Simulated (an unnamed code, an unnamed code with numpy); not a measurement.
# Ac2O3: band edges against volume, part 2 of 2

Aim: follow the gap, extrema and masses of Ac2O3 with volume.

unnamed code; DFT PBEsol, scalar-relativistic, plane waves, PAW.

So far, gap (eV): step 3 (curvature at the band edges) 3.42; step 6 (V/V0 1.05) 3.2; step 9 (V/V0 1.025) 3.31.

The database entry behind the starting cell is an old determination (1949), so it need not match the best structure at ambient conditions.

## (11) Band mesh and path, V/V0 0.975

Input file input.yaml:

```yaml
crystal:
  lattice:
    - [4.0605976551, 0.0, 0.0]
    - [-2.0302988276, 3.5165807238, 0.0]
    - [0.0, 0.0, 6.2013410378]
  atoms:
    - { symbol: Ac, position: [0.3333333333, 0.6666666667, 0.243772104] }
    - { symbol: Ac, position: [0.6666666667, 0.3333333333, 0.756227896] }
    - { symbol: O, position: [0.0, 0.0, 0.0] }
    - { symbol: O, position: [0.3333333333, 0.6666666667, 0.6449750872] }
    - { symbol: O, position: [0.6666666667, 0.3333333333, 0.3550249128] }
kpoints:
  mp_grid: { grid: [6, 6, 4] }
  band_path:
    path:
      - [[0.0, 0.0, 0.0], [0.5, 0.0, 0.0], [0.33333333, 0.33333333, 0.0], [0.0, 0.0, 0.0], [0.0, 0.0, 0.5], [0.5, 0.0, 0.5], [0.33333333, 0.33333333, 0.5], [0.0, 0.0, 0.5]]
      - [[0.5, 0.0, 0.5], [0.5, 0.0, 0.0]]
      - [[0.33333333, 0.33333333, 0.5], [0.33333333, 0.33333333, 0.0]]
    npoints: 8
hamiltonian:
  xc: pbesol
scf:
  occupations: { method: gaussian, width: 0.01 }
  n_extra_bands: 11
output:
  eigenvalues: true
  boltztrap: { nscf_kmesh: [12, 12, 6] }
checkpoint:
  read: start.run
  write: ck
  compress: false
  write_wavefunctions: false
  write_every: 100000
```

Started as:

```bash
$ dft run input.yaml --threads 4 --pin off --max-ram 9216MiB --backend cpu --events-out ev --progress --plain --runs-dir out
```

It took 12 s on 4 threads of Arm Neoverse V1, shared host; peak memory 0.68 GiB.

Electronic bands along the path, in eV, zero at the Fermi level of the run; v1 is the highest filled band, c1 the lowest empty one:

```csv
point,v4,v3,v2,v1,c1,c2,c3,c4
Γ,-3.68,-2.32,-2.32,-2.09,1.78,3.18,3.18,3.69
halfway,-2.98,-2.69,-2.19,-2.08,2.58,3.37,3.59,3.84
M,-2.43,-2.35,-2.11,-2.08,2.01,3.75,3.94,4.77
halfway,-2.51,-2.38,-2.28,-2.02,2.08,3.34,3.76,5.12
K,-2.62,-2.57,-2.57,-1.78,2.04,3.40,3.40,5.28
halfway,-2.73,-2.58,-2.41,-2.00,2.57,3.09,3.79,4.29
Γ,-3.68,-2.32,-2.32,-2.09,1.78,3.18,3.18,3.69
halfway,-3.28,-2.48,-2.25,-2.25,2.38,3.35,3.35,3.89
A,-3.17,-2.86,-2.16,-2.16,3.21,3.55,3.55,3.94
halfway,-3.07,-2.34,-2.23,-2.00,2.90,3.59,4.11,4.71
L,-2.75,-2.45,-2.10,-1.79,3.06,3.10,5.12,5.13
halfway,-2.69,-2.25,-1.92,-1.84,2.83,3.26,4.53,4.58
H,-2.13,-2.05,-2.05,-2.00,2.60,3.60,4.17,4.17
halfway,-2.86,-2.41,-2.14,-1.95,2.99,3.51,4.14,4.64
A,-3.17,-2.86,-2.16,-2.16,3.21,3.55,3.55,3.94
jump to L,-2.75,-2.45,-2.10,-1.79,3.06,3.10,5.12,5.13
halfway,-2.61,-2.38,-2.10,-1.97,2.38,3.52,4.61,4.90
M,-2.43,-2.35,-2.11,-2.08,2.01,3.75,3.94,4.77
jump to H,-2.13,-2.05,-2.05,-2.00,2.60,3.60,4.17,4.17
halfway,-2.40,-2.24,-2.24,-1.84,2.25,3.80,3.80,4.30
K,-2.62,-2.57,-2.57,-1.78,2.04,3.40,3.40,5.28
```

On this path the gap is indirect, 3.54 eV, with the valence top between H and A and the conduction bottom at Γ. The least direct gap is 3.82 eV.

## (12) Curvature at the band edges, V/V0 0.975

input.yaml, the sections that differ from step 11:

```yaml
kpoints:
  mp_grid: { grid: [6, 6, 4] }
output:
  eigenvalues: true
  eigenstates:
    kpoints:
      - [0.0, 0.0, 0.0]
      - [0.005170114, -0.002585057, 0.0]
      - [0.0, 0.00447745, 0.0]
      - [0.0, 0.0, 0.007895793]
      - [0.003655822, 0.001338124, 0.0]
      - [0.003655822, -0.004993946, 0.0]
      - [0.003655822, -0.001827911, 0.005583169]
      - [0.003655822, -0.001827911, -0.005583169]
      [... 257 more points cut here ...]
# crystal, hamiltonian, scf, checkpoint: as in step 11
```

It took 22 s on 4 threads; peak memory 1.1 GiB; 85 s of CPU time.

Principal masses from central differences at 0.008 and 0.03 1/Å; none where several bands meet, where no mass tensor could be fitted or where the gap at the point is too small for a parabola. Band extrema:

```csv
band,point,k1,k2,k3,valleys in the zone,degeneracy,E - E_VBM (eV),direct gap there (eV),m1 (m_e),m2 (m_e),m3 (m_e),DOS mass of one valley (m_e),conductivity mass (m_e),non-parabolicity (1/eV)
conduction,Γ,0,0,0,1,1,3.542,3.871,0.294,0.294,0.333,0.306,0.306,-
conduction,M,0,-0.5,0,3,1,3.766,4.083,0.473,1.76,1.9,1.17,0.935,-
conduction,K,0.3333,0.3333,0,2,1,3.802,3.825,1.09,1.41,1.41,1.29,1.28,-
valence,"(0.26,0.26,-0.5)",0.2574,0.2574,-0.5,6,1,0,4.572,0.81,1.24,3.86,1.57,1.31,-
valence,K,0.3333,0.3333,0,2,1,-0.023,3.825,0.893,0.893,4.03,1.48,1.21,-
```

At V/V0 = 0.975 the gap is 3.54 eV, from k = (0.26, 0.26, -0.5) to Γ, against 3.31 eV (k = (0.25, 0.25, -0.5) to Γ) at 1.025.

## (13) Another volume, V/V0 0.95

The cell differs from the one that the last finished run ended in (a 4.061 → 4.011 Å, b 4.061 → 4.011 Å; other edges change by under 0.2 %).

Input file input.yaml:

```yaml
crystal:
  lattice:
    - [4.0108342959, 0.0, 0.0]
    - [-2.0054171479, 3.4734843906, 0.0]
    - [0.0, 0.0, 6.1931997067]
  atoms:
    - { symbol: Ac, position: [0.3333333333, 0.6666666667, 0.2459560905] }
    - { symbol: Ac, position: [0.6666666667, 0.3333333333, 0.7540439095] }
    - { symbol: O, position: [0.0, 0.0, 0.0] }
    - { symbol: O, position: [0.3333333333, 0.6666666667, 0.6436315944] }
    - { symbol: O, position: [0.6666666667, 0.3333333333, 0.3563684056] }
kpoints:
  mp_grid: { grid: [6, 6, 4] }
hamiltonian:
  xc: pbesol
scf:
  occupations: { method: gaussian, width: 0.02 }
output:
  forces: true
  stress: true
  eigenvalues: true
relax:
  adjacent_minimum: "off"
  f_tol: 0.001
  max_steps: 60
  cell: { stress_tol: 0.02, fix: [volume] }
```

Elapsed: 23 s, on 4 threads; peak memory 0.62 GiB.

Relaxation path:

```csv
step,energy less that of the first step (eV),largest force component (eV/Å),pressure (GPa),volume (Å³)
1,0.0000,0.4488,4.80,86.28
2,0.1294,1.7403,0.89,86.28
3,-0.0172,0.0884,3.41,86.28
4,-0.0177,0.0249,3.44,86.28
5,-0.0179,0.0036,3.42,86.28
6,-0.0179,0.0058,3.41,86.28
7,-0.0179,0.0002,3.41,86.28
8*,-0.0179,0.0003,3.41,86.28
```

Relaxation steps marked * repeat the geometry before them on a plane-wave basis chosen anew for their cell, so energy and pressure can jump there. Relaxation step 2 was tried and not accepted.

Forces are held to the 12 operations that the run works with; a distortion that breaks them can't arise in this run.

```csv
"conventional cell, symmetrised",before,after,change
a (Å),4.011,4.044,+0.8 %
b (Å),4.011,4.044,+0.8 %
c (Å),6.193,6.091,-1.6 %
volume (Å³/atom),17.26,17.26,+0.0 %
```

The atoms that moved most (Å, as changes of fractional coordinates times the final cell):

```csv
atom,dx,dy,dz,length
Ac2,0.000,0.000,0.028,0.028
Ac1,0.000,0.000,-0.028,0.028
O4,0.000,0.000,0.019,0.019
O5,0.000,0.000,-0.019,0.019
```

The relaxed structure:

```xyz
5
Lattice="4.0442 0.0000 0.0000 -2.0221 3.5024 0.0000 0.0000 0.0000 6.0914" Properties=species:S:1:pos:R:3 pbc="T T T"
Ac    0.0000    2.3349    1.4702
Ac    2.0221    1.1675    4.6212
O     0.0000    0.0000    0.0000
O     0.0000    2.3349    3.9393
O     2.0221    1.1675    2.1521
```

The relaxation ends with a largest force component of 2.5e-4 eV/Å.

## (14) Bands over the whole zone, V/V0 0.95

Input file input.yaml:

```yaml
crystal:
  lattice:
    - [4.0442091052, 0.0, 0.0]
    - [-2.0221045526, 3.5023878234, 0.0]
    - [0.0, 0.0, 6.0914028056]
  atoms:
    - { symbol: Ac, position: [0.3333333333, 0.6666666667, 0.2413531285] }
    - { symbol: Ac, position: [0.6666666667, 0.3333333333, 0.7586468715] }
    - { symbol: O, position: [0.0, 0.0, 0.0] }
    - { symbol: O, position: [0.3333333333, 0.6666666667, 0.6467060893] }
    - { symbol: O, position: [0.6666666667, 0.3333333333, 0.3532939107] }
kpoints:
  mp_grid: { grid: [6, 6, 4] }
  band_path:
    path:
      - [[0.0, 0.0, 0.0], [0.5, 0.0, 0.0], [0.33333333, 0.33333333, 0.0], [0.0, 0.0, 0.0], [0.0, 0.0, 0.5], [0.5, 0.0, 0.5], [0.33333333, 0.33333333, 0.5], [0.0, 0.0, 0.5]]
      - [[0.5, 0.0, 0.5], [0.5, 0.0, 0.0]]
      - [[0.33333333, 0.33333333, 0.5], [0.33333333, 0.33333333, 0.0]]
    npoints: 8
hamiltonian:
  xc: pbesol
scf:
  occupations: { method: gaussian, width: 0.01 }
  n_extra_bands: 11
output:
  eigenvalues: true
  boltztrap: { nscf_kmesh: [12, 12, 6] }
checkpoint:
  read: start.run
  write: ck
  compress: false
  write_wavefunctions: false
  write_every: 100000
```

Elapsed: 12 s, on 4 threads; peak memory 0.66 GiB.

Electronic bands along the path, in eV, zero at the Fermi level of the run; v1 is the highest filled band, c1 the lowest empty one:

```csv
point,v4,v3,v2,v1,c1,c2,c3,c4
Γ,-3.74,-2.43,-2.43,-2.20,1.84,3.03,3.03,3.80
halfway,-3.12,-2.78,-2.27,-2.16,2.56,3.34,3.67,3.71
M,-2.52,-2.42,-2.17,-2.13,1.96,3.71,3.95,4.66
halfway,-2.58,-2.45,-2.34,-2.09,2.02,3.30,3.76,5.20
K,-2.72,-2.63,-2.63,-1.84,1.96,3.37,3.37,5.35
halfway,-2.82,-2.66,-2.50,-2.07,2.54,3.02,3.87,4.19
Γ,-3.74,-2.43,-2.43,-2.20,1.84,3.03,3.03,3.80
halfway,-3.36,-2.60,-2.34,-2.34,2.44,3.20,3.20,4.02
A,-3.29,-2.97,-2.24,-2.24,3.23,3.41,3.41,4.07
halfway,-3.17,-2.42,-2.32,-2.09,2.87,3.66,3.98,4.79
L,-2.84,-2.54,-2.18,-1.84,3.08,3.09,5.09,5.19
halfway,-2.80,-2.32,-1.99,-1.90,2.81,3.26,4.49,4.62
H,-2.20,-2.12,-2.12,-2.07,2.57,3.53,4.21,4.21
halfway,-2.96,-2.49,-2.23,-2.05,2.96,3.51,4.15,4.61
A,-3.29,-2.97,-2.24,-2.24,3.23,3.41,3.41,4.07
jump to L,-2.84,-2.54,-2.18,-1.84,3.08,3.09,5.09,5.19
halfway,-2.69,-2.46,-2.16,-2.03,2.35,3.52,4.66,4.79
M,-2.52,-2.42,-2.17,-2.13,1.96,3.71,3.95,4.66
jump to H,-2.20,-2.12,-2.12,-2.07,2.57,3.53,4.21,4.21
halfway,-2.49,-2.31,-2.31,-1.91,2.19,3.81,3.81,4.29
K,-2.72,-2.63,-2.63,-1.84,1.96,3.37,3.37,5.35
```

On this path the gap is indirect, 3.67 eV, with the valence top between H and A and the conduction bottom at Γ. The least direct gap is 3.81 eV.

## (15) Effective masses, V/V0 0.95

input.yaml, the sections that differ from step 14:

```yaml
kpoints:
  mp_grid: { grid: [6, 6, 4] }
output:
  eigenvalues: true
  eigenstates:
    kpoints:
      - [0.0, 0.0, 0.0]
      - [0.005149247, -0.002574623, 0.0]
      - [0.0, 0.004459379, 0.0]
      - [0.0, 0.0, 0.007755815]
      - [0.003641067, 0.001332723, 0.0]
      - [0.003641067, -0.004973791, 0.0]
      - [0.003641067, -0.001820534, 0.005484189]
      - [0.003641067, -0.001820534, -0.005484189]
      [... 257 more points cut here ...]
# crystal, hamiltonian, scf, checkpoint: as in step 14
```

Run time: 21 s. Hardware: 4 threads; peak memory 1 GiB; 82 s of CPU time.

At V/V0 = 0.95 the gap is 3.67 eV, from k = (0.26, 0.26, -0.5) to Γ, against 3.54 eV (k = (0.26, 0.26, -0.5) to Γ) at 0.975.

## (16) The series

This step: DFT PBEsol, scalar-relativistic, plane waves, PAW (unnamed code with numpy post-processing).

Series, by row:

```csv
V/V0,pressure (GPa),gap (eV),VBM,CBM,electron conductivity mass (m_e),hole conductivity mass (m_e)
1.05,-6.2,3.2,general,Γ,0.298,1.51
1.025,-4.2,3.311,general,Γ,0.3,1.42
1,-1.98,3.425,general,Γ,0.303,1.36
0.975,0.58,3.542,general,Γ,0.306,1.31
0.95,3.41,3.665,general,Γ,0.31,1.26
```

The gap by pressure:

```csv
pressure (GPa),gap (eV)
-6.20,3.2
-4.20,3.31
-1.98,3.42
0.58,3.54
3.41,3.67
```

## (17) Results

* V/V0, first and last: 1.05 and 0.95
* pressure (GPa), first and last: -6.2 and 3.41
* gap (eV), first and last: 3.2 and 3.665
* electron conductivity mass (m_e), first and last: 0.298 and 0.31
* hole conductivity mass (m_e), first and last: 1.51 and 1.26

What this shows: A parabola through the 4 points from -4.2 to 3.4 GPa with the conduction minimum at Γ gives a gap of 3.52 eV and a slope of 46 meV/GPa at zero pressure. The gap opens with pressure over the whole range. A real crystal may change phase within this range. Semilocal functionals usually give gaps that are too small, and light masses that are too light along with them. Spin–orbit coupling is left out, which can shift and split bands of the heavier elements.

[Launcher and loader lines and one remark on files are left out of these logs.]

[Logs are printed without paths, hosts, clocks, repeated set-up lines and the standing remarks that a program may print on its own settings, such as how far it seeks lower states.]

[Hosts, paths, dates, database ids (printed as entryN), source tags and the programs' standing remarks are cut or masked in the printed files.]
